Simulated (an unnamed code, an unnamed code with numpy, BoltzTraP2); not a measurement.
# Carriers in GaP, part 2 of 3

Aim: where do the bands of GaP have their extrema, how heavy are electrons and holes, and what Seebeck coefficient follows?

unnamed code; DFT LDA, scalar-relativistic, plane waves, PAW.

So far, gap on the ground-state mesh (eV): step 2 (a first look on a coarse mesh) 1.49; step 3 (relaxing cell and atoms, k-mesh 8×8×8, smearing width 0.02 eV) 1.43. The relaxed cell has a = 5.391 Å (conventional setting).

## (5) Bands over the whole zone

A mesh of 22×22×22 points at fixed density shows where the extrema lie and feeds the interpolation.

Input file input.yaml:

```yaml
crystal:
  lattice:
    - [0.0, 2.6956501222, 2.6956501222]
    - [2.6956501222, 0.0, 2.6956501222]
    - [2.6956501222, 2.6956501222, 0.0]
  atoms:
    - { symbol: Ga, position: [0.0, 0.0, 0.0] }
    - { symbol: P, position: [0.75, 0.75, 0.75] }
kpoints:
  mp_grid: { grid: [8, 8, 8] }
  band_path:
    path:
      - [[0.0, 0.0, 0.0], [-0.5, -0.5, 0.0], [-0.375, -0.375, 0.25]]
      - [[-0.375, 0.0, 0.375], [0.0, 0.0, 0.0], [0.0, 0.0, 0.5], [-0.5, -0.25, 0.25], [-0.5, -0.5, 0.0]]
    npoints: 8
hamiltonian:
  xc: lda
scf:
  occupations: { method: gaussian, width: 0.01 }
  n_extra_bands: 8
output:
  eigenvalues: true
  boltztrap: { nscf_kmesh: [22, 22, 22] }
checkpoint:
  read: start.run
  write: ck
  compress: false
  write_wavefunctions: false
  write_every: 100000
```

Started as:

```
dft run input.yaml --threads 2 --pin off --max-ram 5120MiB --backend cpu --events-out ev --progress --plain --runs-dir out
```

Numbers of over 12 decimals in the logs are rounded to 6 here.

Output:

```text
[...]
Crystal: 2 atoms, lattice volume = 39.176 Å³
Basis set: ecut = 420 eV, 749 PW (Γ)
Bands: 17, of which v1, the nominal top of the filled ones, is band 9 counted from 1 (8 counted from 0)
Symmetry: 24 space group operations
[...]
k-points: 29 of 512 (time reversal used)
[...]
SCF iter   3: F=-4433.765545 eV  HF=-4433.765545 eV  |F-HF|=1.82e-12  |Δ(HF+E_count)|=  5.46e-12  Δρ=2.14e-7  dr2=6.77e-12  ethr=1.00e-12  ⟨swp⟩=1.0  Hψ=1102  notcnv=0
SCF 1 converged in 3 iterations: F = -4433.765545 eV  dr2 = 6.77e-12
[...]
NSCF: frozen V_eff on 50 k-points
[...]
SCF converged after 3 iterations
Free energy (F): -4433.765545 eV
[...]
Internal energy: -4433.765545 eV  (E = F + TS)
E sigma→0 (E₀):  -4433.765545 eV
Fermi energy:    7.976979 eV
[...]
--- Band table (eV; the first three rows and the last of 29) ---
  k-point 0: bands = [... 5 lower, -5.5087, 7.2617, 7.2617, 7.2617, 9.1426, 11.0386, 11.0386, 11.0386, ... 4 higher]
  k-point 1: bands = [... 5 lower, -5.2976, 5.5793, 7.0151, 7.0151, 9.7185, 11.4059, 11.4059, 11.6762, ... 4 higher]
  k-point 2: bands = [... 5 lower, -4.6974, 3.2512, 6.5579, 6.5579, 9.3632, 11.9249, 11.9249, 13.6086, ... 4 higher]
  k-point 28: bands = [... 5 lower, -2.2470, 0.4738, 3.4835, 3.6265, 11.8601, 12.1655, 13.2567, 13.3183, ... 4 higher]
```

The job ended after 15 s (2 threads of Arm Neoverse N1, shared host; peak memory 0.34 GiB).

Electronic bands along the path, in eV, zero at the Fermi level of the run; v1 is the highest filled band, c1 the lowest empty one:

| point | v3 | v2 | v1 | c1 | c2 | c3 | c4 |
| --- | --- | --- | --- | --- | --- | --- | --- |
| Γ | -0.71 | -0.71 | -0.71 | 1.17 | 3.06 | 3.06 | 3.06 |
| halfway | -4.47 | -2.50 | -2.50 | 1.29 | 2.92 | 6.02 | 6.02 |
| X | -7.72 | -3.54 | -3.54 | 0.71 | 0.93 | 9.96 | 9.96 |
| halfway | -7.67 | -4.14 | -3.42 | 0.93 | 1.89 | 8.85 | 9.01 |
| U | -7.50 | -4.88 | -3.09 | 1.29 | 4.02 | 7.53 | 7.54 |
| jump to K | -7.50 | -4.88 | -3.09 | 1.29 | 4.02 | 7.53 | 7.54 |
| halfway | -5.08 | -3.32 | -1.42 | 2.57 | 4.19 | 4.22 | 5.08 |
| Γ | -0.71 | -0.71 | -0.71 | 1.17 | 3.06 | 3.06 | 3.06 |
| halfway | -4.73 | -1.42 | -1.42 | 1.39 | 3.95 | 3.95 | 5.63 |
| L | -7.62 | -1.89 | -1.89 | 0.89 | 3.90 | 3.90 | 7.39 |
| halfway | -7.38 | -4.08 | -2.77 | 2.71 | 3.43 | 5.73 | 7.16 |
| W | -7.50 | -4.49 | -4.35 | 3.88 | 4.19 | 5.28 | 5.34 |
| halfway | -7.62 | -4.06 | -3.99 | 1.89 | 2.11 | 7.78 | 7.89 |
| X | -7.72 | -3.54 | -3.54 | 0.71 | 0.93 | 9.96 | 9.96 |

The electronic bands as a text plot (rows in eV, shown from -7.7 to 3.1 only):

```
    2.8 |++++ ++                      ++              ++    +
    2.4 |  ++   ++      +     +++++                  +
    1.9 |    +         +    ++     ++    ++         +        +
    1.5 | +   ++  +       ++         +  +  ++                 +
    1.0 |+      ++ +++++++            ++     +++++++           ++
    0.6 |         +++++                                         +
    0.1 |
   -0.3 |
   -0.8 |**                        ********
   -1.2 | ***                   ***     *  **
   -1.7 |                     **   ***       ****
   -2.1 |  ***              **                   ****
   -2.6 |     **           *     ****    **          **
   -3.0 |       **       **                         *  *
   -3.5 |    *    *******       *          *         *  *       *
   -3.9 |             *       ** **                   *  *   ***
   -4.4 |     **       **                              *  ***
   -4.8 |                *****              *           **
   -5.3 |                       *
   -5.7 |       **                           **
   -6.1 |                     **
   -6.6 |         *         **                 *
   -7.0 |                  *
   -7.5 |          ********                     *****************
         Γ           X  U|K            Γ         L        W     X
```

On this path the gap is indirect, 1.38 eV, with the valence top at Γ and the conduction bottom between Γ and X. The least direct gap is 1.88 eV.

## (6) Search between mesh points

An extremum need not lie on a mesh point. Small steps around each candidate give slope and curvature, and a Newton step moves towards the true extremum.

input.yaml, the sections that differ from step 5:

```yaml
kpoints:
  mp_grid: { grid: [8, 8, 8] }
output:
  eigenvalues: true
  eigenstates:
    kpoints:
      - [0.0, 0.409090909, 0.409090909]
      - [0.0, 0.428773305, 0.428773305]
      - [0.019682396, 0.409090909, 0.428773305]
      - [0.019682396, 0.428773305, 0.409090909]
      - [0.013917555, 0.423008464, 0.43692602]
      - [-0.013917555, 0.423008464, 0.409090909]
      - [0.013917555, 0.43692602, 0.423008464]
      - [-0.013917555, 0.409090909, 0.423008464]
      - [0.027835111, 0.423008464, 0.423008464]
      - [0.0, 0.395173354, 0.423008464]
      - [0.0, 0.389408514, 0.389408514]
      - [-0.019682396, 0.409090909, 0.389408514]
      - [-0.019682396, 0.389408514, 0.409090909]
      - [-0.013917555, 0.395173354, 0.381255798]
      - [0.013917555, 0.395173354, 0.409090909]
      - [-0.013917555, 0.381255798, 0.395173354]
      - [0.013917555, 0.409090909, 0.395173354]
      - [-0.027835111, 0.395173354, 0.395173354]
      - [0.0, 0.423008464, 0.395173354]
# crystal, hamiltonian, scf, checkpoint: as in step 5
```

Output:

```text
[...]
Crystal: 2 atoms, lattice volume = 39.176 Å³
Basis set: ecut = 420 eV, 749 PW (Γ)
Bands: 17, of which v1, the nominal top of the filled ones, is band 9 counted from 1 (8 counted from 0)
Symmetry: 24 space group operations
[...]
k-points: 29 of 512 (time reversal used)
[...]
SCF iter   3: F=-4433.765545 eV  HF=-4433.765545 eV  |F-HF|=1.82e-12  |Δ(HF+E_count)|=  5.46e-12  Δρ=2.14e-7  dr2=6.77e-12  ethr=1.00e-12  ⟨swp⟩=1.0  Hψ=1102  notcnv=0
SCF 1 converged in 3 iterations: F = -4433.765545 eV  dr2 = 6.77e-12
[...]
SCF converged after 3 iterations
Free energy (F): -4433.765545 eV
[...]
Internal energy: -4433.765545 eV  (E = F + TS)
E sigma→0 (E₀):  -4433.765545 eV
Fermi energy:    7.976979 eV
[...]
--- Band table (eV; the first three rows and the last of 29) ---
  k-point 0: bands = [... 5 lower, -5.5087, 7.2617, 7.2617, 7.2617, 9.1426, 11.0386, 11.0386, 11.0386, ... 4 higher]
  k-point 1: bands = [... 5 lower, -5.2976, 5.5793, 7.0151, 7.0151, 9.7185, 11.4059, 11.4059, 11.6762, ... 4 higher]
  k-point 2: bands = [... 5 lower, -4.6974, 3.2512, 6.5579, 6.5579, 9.3632, 11.9249, 11.9249, 13.6086, ... 4 higher]
  k-point 28: bands = [... 5 lower, -2.2470, 0.4738, 3.4835, 3.6265, 11.8601, 12.1655, 13.2567, 13.3183, ... 4 higher]
```

The job ended after 2.9 s (2 threads; peak memory 0.28 GiB; 5.2 s of CPU time).

## (7) Search between mesh points

input.yaml, the sections that differ from step 6:

```yaml
output:
  eigenvalues: true
  eigenstates:
    kpoints:
      - [0.0, 0.428160164, 0.428160164]
      - [0.0, 0.434720963, 0.434720963]
      - [0.006560799, 0.428160164, 0.434720963]
      - [0.006560799, 0.434720963, 0.428160164]
      - [0.004639185, 0.43279935, 0.437438535]
      - [-0.004639185, 0.43279935, 0.428160164]
      - [0.004639185, 0.437438535, 0.43279935]
      - [-0.004639185, 0.428160164, 0.43279935]
      - [0.00927837, 0.43279935, 0.43279935]
      - [0.0, 0.423520979, 0.43279935]
      - [0.0, 0.421599366, 0.421599366]
      - [-0.006560799, 0.428160164, 0.421599366]
      - [-0.006560799, 0.421599366, 0.428160164]
      - [-0.004639185, 0.423520979, 0.418881794]
      - [0.004639185, 0.423520979, 0.428160164]
      - [-0.004639185, 0.418881794, 0.423520979]
      - [0.004639185, 0.428160164, 0.423520979]
      - [-0.00927837, 0.423520979, 0.423520979]
      - [0.0, 0.43279935, 0.423520979]
# crystal, kpoints, hamiltonian, scf, checkpoint: as in step 6
```

Output:

```text
[...]
Crystal: 2 atoms, lattice volume = 39.176 Å³
Basis set: ecut = 420 eV, 749 PW (Γ)
Bands: 17, of which v1, the nominal top of the filled ones, is band 9 counted from 1 (8 counted from 0)
Symmetry: 24 space group operations
[...]
k-points: 29 of 512 (time reversal used)
[...]
--- Band table (eV; the first three rows and the last of 29) ---
  k-point 0: bands = [... 5 lower, -5.5087, 7.2617, 7.2617, 7.2617, 9.1426, 11.0386, 11.0386, 11.0386, ... 4 higher]
  k-point 1: bands = [... 5 lower, -5.2976, 5.5793, 7.0151, 7.0151, 9.7185, 11.4059, 11.4059, 11.6762, ... 4 higher]
  k-point 2: bands = [... 5 lower, -4.6974, 3.2512, 6.5579, 6.5579, 9.3632, 11.9249, 11.9249, 13.6086, ... 4 higher]
  k-point 28: bands = [... 5 lower, -2.2470, 0.4738, 3.4835, 3.6265, 11.8601, 12.1655, 13.2567, 13.3183, ... 4 higher]
[key lines of the parts left out:]
SCF converged after 3 iterations
Free energy (F): -4433.765545 eV
Fermi energy:    7.976979 eV
```

Elapsed: 2.8 s, on 2 threads; peak memory 0.28 GiB; 5.1 s of CPU time.

## (8) Curvature at the band edges

Central differences along 13 directions give the curvature at each extremum. Two step lengths are used, which the caption names.

input.yaml, the sections that differ from step 7:

```yaml
output:
  eigenvalues: true
  eigenstates:
    kpoints:
      - [0.0, 0.429117102, 0.429117102]
      - [0.0, 0.432549311, 0.432549311]
      - [0.003432208, 0.429117102, 0.432549311]
      - [0.003432208, 0.432549311, 0.429117102]
      - [0.002426938, 0.43154404, 0.433970978]
      - [-0.002426938, 0.43154404, 0.429117102]
      - [0.002426938, 0.433970978, 0.43154404]
      - [-0.002426938, 0.429117102, 0.43154404]
      [... 204 more points cut here ...]
# crystal, kpoints, hamiltonian, scf, checkpoint: as in step 7
```

Output:

```text
[...]
Crystal: 2 atoms, lattice volume = 39.176 Å³
Basis set: ecut = 420 eV, 749 PW (Γ)
Bands: 17, of which v1, the nominal top of the filled ones, is band 9 counted from 1 (8 counted from 0)
Symmetry: 24 space group operations
[...]
k-points: 29 of 512 (time reversal used)
[...]
SCF iter   3: F=-4433.765545 eV  HF=-4433.765545 eV  |F-HF|=1.82e-12  |Δ(HF+E_count)|=  5.46e-12  Δρ=2.14e-7  dr2=6.77e-12  ethr=1.00e-12  ⟨swp⟩=1.0  Hψ=1102  notcnv=0
SCF 1 converged in 3 iterations: F = -4433.765545 eV  dr2 = 6.77e-12
[...]
SCF converged after 3 iterations
Free energy (F): -4433.765545 eV
[...]
Internal energy: -4433.765545 eV  (E = F + TS)
E sigma→0 (E₀):  -4433.765545 eV
Fermi energy:    7.976979 eV
[...]
--- Band table (eV; the first three rows and the last of 29) ---
  k-point 0: bands = [... 5 lower, -5.5087, 7.2617, 7.2617, 7.2617, 9.1426, 11.0386, 11.0386, 11.0386, ... 4 higher]
  k-point 1: bands = [... 5 lower, -5.2976, 5.5793, 7.0151, 7.0151, 9.7185, 11.4059, 11.4059, 11.6762, ... 4 higher]
  k-point 2: bands = [... 5 lower, -4.6974, 3.2512, 6.5579, 6.5579, 9.3632, 11.9249, 11.9249, 13.6086, ... 4 higher]
  k-point 28: bands = [... 5 lower, -2.2470, 0.4738, 3.4835, 3.6265, 11.8601, 12.1655, 13.2567, 13.3183, ... 4 higher]
```

Run time: 9.9 s. Hardware: 2 threads; peak memory 0.31 GiB.

This step gave:

- gap: 1.382 eV
- least direct gap at the extrema: 1.881 eV

Principal masses from central differences at 0.008 and 0.03 1/Å; none where several bands meet, where no mass tensor could be fitted or where the gap at the point is too small for a parabola. Band extrema:

| band | point | k1 | k2 | k3 | valleys in the zone | degeneracy | E - E_VBM (eV) | direct gap there (eV) | m1 (m_e) | m2 (m_e) | m3 (m_e) | DOS mass of one valley (m_e) | conductivity mass (m_e) | non-parabolicity (1/eV) |
| --- | --- | --- | --- | --- | --- | --- | --- | --- | --- | --- | --- | --- | --- | --- |
| conduction | Γ-X 0.86 | 0 | 0.4291 | 0.4291 | 6 | 1 | 1.382 | 4.119 | 0.221 | 0.221 | 1.11 | 0.379 | 0.302 | - |
| conduction | L | 0 | 0 | -0.5 | 4 | 1 | 1.601 | 2.78 | 0.131 | 0.131 | 1.81 | 0.315 | 0.19 | - |
| conduction | Γ | 0 | 0 | 0 | 1 | 1 | 1.881 | 1.881 | 0.114 | 0.114 | 0.114 | 0.114 | 0.114 | 0.81 |
| valence | Γ | 0 | 0 | 0 | 1 | 3 | 0 | 1.881 | - | - | - | - | - | - |

Cartesian directions of the cell. Directional masses, by row:

| band | point | branch from the edge | offset from the edge (eV) | m along 100 (m_e) | m along 010 (m_e) | m along 001 (m_e) | m along 110 (m_e) | m along 101 (m_e) | m along 011 (m_e) | m along 111 (m_e) |
| --- | --- | --- | --- | --- | --- | --- | --- | --- | --- | --- |
| conduction | Γ-X 0.86 | 1 | 0 | 1.12 | 0.221 | 0.221 | 0.369 | 0.369 | 0.222 | 0.302 |
| conduction | L | 1 | 0 | 0.19 | 0.19 | 0.19 | 0.344 | 0.131 | 0.131 | 0.146 |
| conduction | Γ | 1 | 0 | 0.114 | 0.114 | 0.114 | 0.114 | 0.114 | 0.114 | 0.114 |
| valence | Γ | 1 | 0 | 0.357 | 0.357 | 0.357 | 2.67 | 2.67 | 2.67 | 0.847 |
| valence | Γ | 2 | 0 | 0.357 | 0.357 | 0.357 | 0.357 | 0.357 | 0.357 | 0.847 |
| valence | Γ | 3 | 0 | 0.111 | 0.111 | 0.111 | 0.0873 | 0.0873 | 0.0873 | 0.0815 |

Band alignment, in eV, zero at the valence-band maximum:

|  | energy (eV) |
| --- | --- |
| conduction Γ-X 0.86 | 1.38 |
| conduction L | 1.60 |
| conduction Γ | 1.88 |
| valence Γ | 0.00 |
| valence Γ | 0.00 |
| valence Γ | 0.00 |

The refined gap is 1.382 eV, 49 meV under the value on the ground-state mesh, which misses an extremum. The valence top is threefold here, which spin–orbit coupling would split.

## (9) Transport from the interpolated bands

The bands are interpolated by star functions and summed on a fine mesh. With rigid bands and one relaxation time τ, the Seebeck coefficient is free of τ and the conductivities scale with it.

This step: DFT LDA, scalar-relativistic, plane waves, PAW (unnamed code with numpy post-processing).

Numbers from this step:

```yaml
hole_density_of_states_mass_at_300_k: 1.25 m_e, all valleys
electron_density_of_states_mass_at_300_k: 1.3 m_e, all valleys; rough where light
gap_used: 1.382 eV
```

Rigid bands, constant relaxation time; rows that the mesh does not resolve are left out; x, y and z agree. Transport, by row, the first 40 of 48 rows:

| T (K) | doping (cm^-3, + holes) | mu - E_VBM (eV) | S x (uV/K) | sigma/tau x (1/(Ω m s)) | kappa_e/tau x (W/(m K s)) | S² sigma/tau x (W/(m K² s)) | R_H, B along z (cm³/C) | Lorenz number (1e-8 V²/K²) | conductivity mass (m_e) | minority/majority carriers | mean S with tau ~ 1/DOS (uV/K) |
| --- | --- | --- | --- | --- | --- | --- | --- | --- | --- | --- | --- |
| 300 | -1.00e21 | 1.629 | -54.1 | 6.78e19 | 5.09e14 | 1.99e11 | -0.00375 | 2.5 | 0.415 | 1.50e-29 | -21.7 |
| 300 | -3.00e20 | 1.496 | -84 | 2.14e19 | 1.45e14 | 1.51e11 | -0.0155 | 2.25 | 0.394 | 8.80e-27 | -53.2 |
| 300 | -1.00e20 | 1.429 | -147.1 | 7.77e18 | 4.64e13 | 1.68e11 | -0.0505 | 1.99 | 0.363 | 3.40e-25 | -106.8 |
| 300 | -3.00e19 | 1.383 | -236.1 | 2.44e18 | 1.37e13 | 1.36e11 | -0.173 | 1.87 | 0.346 | 6.70e-24 | -186.8 |
| 300 | -1.00e19 | 1.35 | -325.8 | 8.29e17 | 4.54e12 | 8.80e10 | -0.523 | 1.82 | 0.34 | 7.20e-23 | -273.2 |
| 300 | -3.00e18 | 1.318 | -427.7 | 2.50e17 | 1.36e12 | 4.58e10 | -1.75 | 1.81 | 0.338 | 8.50e-22 | -373.9 |
| 300 | -1.00e18 | 1.289 | -521.9 | 8.36e16 | 4.52e11 | 2.28e10 | -5.25 | 1.8 | 0.337 | 7.80e-21 | -467.7 |
| 300 | -1.00e17 | 1.229 | -720.1 | 8.37e15 | 4.52e10 | 4.34e9 | -52.5 | 1.8 | 0.337 | 7.90e-19 | -665.7 |
| 300 | 1.00e17 | 0.1514 | 743.1 | 7.33e15 | 3.91e10 | 4.05e9 | 61.5 | 1.78 | 0.385 | 7.90e-19 | 680.6 |
| 300 | 1.00e18 | 0.0916 | 544.8 | 7.33e16 | 3.91e11 | 2.18e10 | 6.15 | 1.78 | 0.384 | 7.80e-21 | 482.8 |
| 300 | 3.00e18 | 0.0628 | 450.5 | 2.20e17 | 1.17e12 | 4.47e10 | 2.04 | 1.78 | 0.384 | 8.50e-22 | 389.5 |
| 300 | 1.00e19 | 0.0301 | 347.8 | 7.38e17 | 3.92e12 | 8.92e10 | 0.607 | 1.77 | 0.382 | 7.20e-23 | 290.2 |
| 300 | 3.00e19 | -0.0025 | 255.7 | 2.24e18 | 1.18e13 | 1.46e11 | 0.198 | 1.77 | 0.378 | 6.80e-24 | 206.8 |
| 300 | 1.00e20 | -0.0473 | 158.4 | 7.54e18 | 4.14e13 | 1.89e11 | 0.0564 | 1.83 | 0.374 | 3.60e-25 | 127.2 |
| 300 | 3.00e20 | -0.1135 | 82.8 | 2.19e19 | 1.40e14 | 1.50e11 | 0.0177 | 2.13 | 0.387 | 9.30e-27 | 57.7 |
| 300 | 1.00e21 | -0.2556 | 41.1 | 6.56e19 | 4.65e14 | 1.11e11 | 0.00492 | 2.36 | 0.429 | 1.10e-29 | 23.7 |
| 600 | -1.00e21 | 1.616 | -103.4 | 6.93e19 | 1.01e15 | 7.41e11 | -0.0039 | 2.44 | 0.407 | 3.00e-15 | -52.4 |
| 600 | -3.00e20 | 1.474 | -159.4 | 2.12e19 | 2.94e14 | 5.38e11 | -0.0146 | 2.32 | 0.399 | 1.50e-13 | -105 |
| 600 | -1.00e20 | 1.39 | -235.9 | 7.31e18 | 9.43e13 | 4.07e11 | -0.0466 | 2.15 | 0.385 | 2.30e-12 | -179.8 |
| 600 | -3.00e19 | 1.318 | -332.7 | 2.24e18 | 2.78e13 | 2.47e11 | -0.159 | 2.07 | 0.378 | 3.10e-11 | -274.8 |
| 600 | -1.00e19 | 1.258 | -425.3 | 7.50e17 | 9.22e12 | 1.36e11 | -0.481 | 2.05 | 0.376 | 3.00e-10 | -366.7 |
| 600 | -3.00e18 | 1.195 | -528.3 | 2.25e17 | 2.76e12 | 6.29e10 | -1.61 | 2.04 | 0.375 | 3.40e-9 | -469.5 |
| 600 | -1.00e18 | 1.138 | -622.7 | 7.52e16 | 9.20e11 | 2.92e10 | -4.83 | 2.04 | 0.375 | 3.10e-8 | -563.8 |
| 600 | -1.00e17 | 1.018 | -821.1 | 7.52e15 | 9.21e10 | 5.07e9 | -48.3 | 2.04 | 0.375 | 3.10e-6 | -762.1 |
| 600 | 1.00e17 | 0.3623 | 822.6 | 7.24e15 | 7.48e10 | 4.90e9 | 55.4 | 1.72 | 0.389 | 3.10e-6 | 777 |
| 600 | 1.00e18 | 0.2431 | 624.3 | 7.24e16 | 7.47e11 | 2.82e10 | 5.54 | 1.72 | 0.389 | 3.10e-8 | 578.7 |
| 600 | 3.00e18 | 0.186 | 529.7 | 2.17e17 | 2.24e12 | 6.10e10 | 1.85 | 1.72 | 0.389 | 3.40e-9 | 484.2 |
| 600 | 1.00e19 | 0.1227 | 426.2 | 7.24e17 | 7.50e12 | 1.32e11 | 0.553 | 1.73 | 0.389 | 3.00e-10 | 381.3 |
| 600 | 3.00e19 | 0.0629 | 332.4 | 2.17e18 | 2.27e13 | 2.40e11 | 0.183 | 1.74 | 0.39 | 3.10e-11 | 289 |
| 600 | 1.00e20 | -0.0095 | 231.8 | 7.19e18 | 7.79e13 | 3.86e11 | 0.054 | 1.81 | 0.392 | 2.30e-12 | 191.7 |
| 600 | 3.00e20 | -0.0948 | 147.3 | 2.10e19 | 2.48e14 | 4.56e11 | 0.0174 | 1.97 | 0.402 | 1.50e-13 | 110.4 |
| 600 | 1.00e21 | -0.2471 | 78.6 | 6.49e19 | 8.60e14 | 4.01e11 | 0.00489 | 2.21 | 0.434 | 2.30e-15 | 48.6 |
| 900 | -1.00e21 | 1.594 | -145.2 | 7.03e19 | 1.48e15 | 1.48e12 | -0.00399 | 2.34 | 0.401 | 2.50e-10 | -84.1 |
| 900 | -3.00e20 | 1.438 | -218.8 | 2.12e19 | 4.45e14 | 1.01e12 | -0.0141 | 2.34 | 0.399 | 6.30e-9 | -150.5 |
| 900 | -1.00e20 | 1.331 | -301.9 | 7.15e18 | 1.47e14 | 6.52e11 | -0.0437 | 2.28 | 0.394 | 7.40e-8 | -232.3 |
| 900 | -3.00e19 | 1.23 | -401.2 | 2.16e18 | 4.39e13 | 3.48e11 | -0.148 | 2.26 | 0.391 | 9.10e-7 | -331 |
| 900 | -1.00e19 | 1.143 | -494.5 | 7.22e17 | 1.46e13 | 1.77e11 | -0.446 | 2.25 | 0.39 | 8.40e-6 | -424.2 |
| 900 | -3.00e18 | 1.049 | -597.7 | 2.17e17 | 4.45e12 | 7.75e10 | -1.49 | 2.28 | 0.39 | 9.40e-5 | -527.2 |
| 900 | -1.00e18 | 0.9633 | -690.7 | 7.24e16 | 1.67e12 | 3.45e10 | -4.46 | 2.56 | 0.39 | 8.50e-4 | -620.3 |
| 900 | -1.00e17 | 0.7905 | -753.9 | 8.35e15 | 1.97e12 | 4.75e9 | -33.2 | 26.3 | - | 0.073 | -684.8 |

Mean of the diagonal. Seebeck coefficient against p-type doping:

| p-type doping (cm^-3) | 300 K (μV/K) | 600 K (μV/K) | 900 K (μV/K) |
| --- | --- | --- | --- |
| 1.0e17 | 743 | 823 | 727 |
| 1.0e18 | 545 | 624 | 673 |
| 3.0e18 | 450 | 530 | 580 |
| 1.0e19 | 348 | 426 | 476 |
| 3.0e19 | 256 | 332 | 382 |
| 1.0e20 | 158 | 232 | 281 |
| 3.0e20 | 82.8 | 147 | 193 |
| 1.0e21 | 41.1 | 78.6 | 112 |

Table of density of states by energy, zero at the valence-band maximum; read off at these points:

| energy (eV) | density of states (states/eV/cell) |
| --- | --- |
| -1.44 | 1.31 |
| -1.40 | 1.29 |
| -1.20 | 1.28 |
| -1.00 | 0.739 |
| -0.80 | 0.596 |
| -0.60 | 0.437 |
| -0.40 | 0.326 |
| -0.20 | 0.207 |
| 0.00 | 0.012 |
| 0.20 | 0 |
| 0.40 | 0 |
| 0.60 | 0 |
| 0.80 | 0 |
| 1.00 | 0 |
| 1.20 | 0 |
| 1.40 | 0.0430 |
| 1.60 | 0.237 |
| 1.80 | 0.485 |
| 2.00 | 0.651 |
| 2.20 | 0.867 |
| 2.40 | 1.10 |
| 2.60 | 1.61 |
| 2.68 | 1.84 |
| 2.80 | 1.74 |

Settings: bands on 22×22×22 points, 2036 star functions (5 a point), sums on 120×120×120; no shift of the gap.

The thermal density-of-states mass of electrons, 1.3 mₑ, agrees with 1.3 mₑ from the curvature and the valley count.

[end of part 2 of 3]

[Launcher and loader lines and one remark on files are left out of these logs.]

[Logs are printed without paths, hosts, clocks, repeated set-up lines and the standing remarks that a program may print on its own settings, such as how far it seeks lower states.]

[Hosts, paths, dates, database ids (printed as entryN), source tags and the programs' standing remarks are cut or masked in the printed files.]
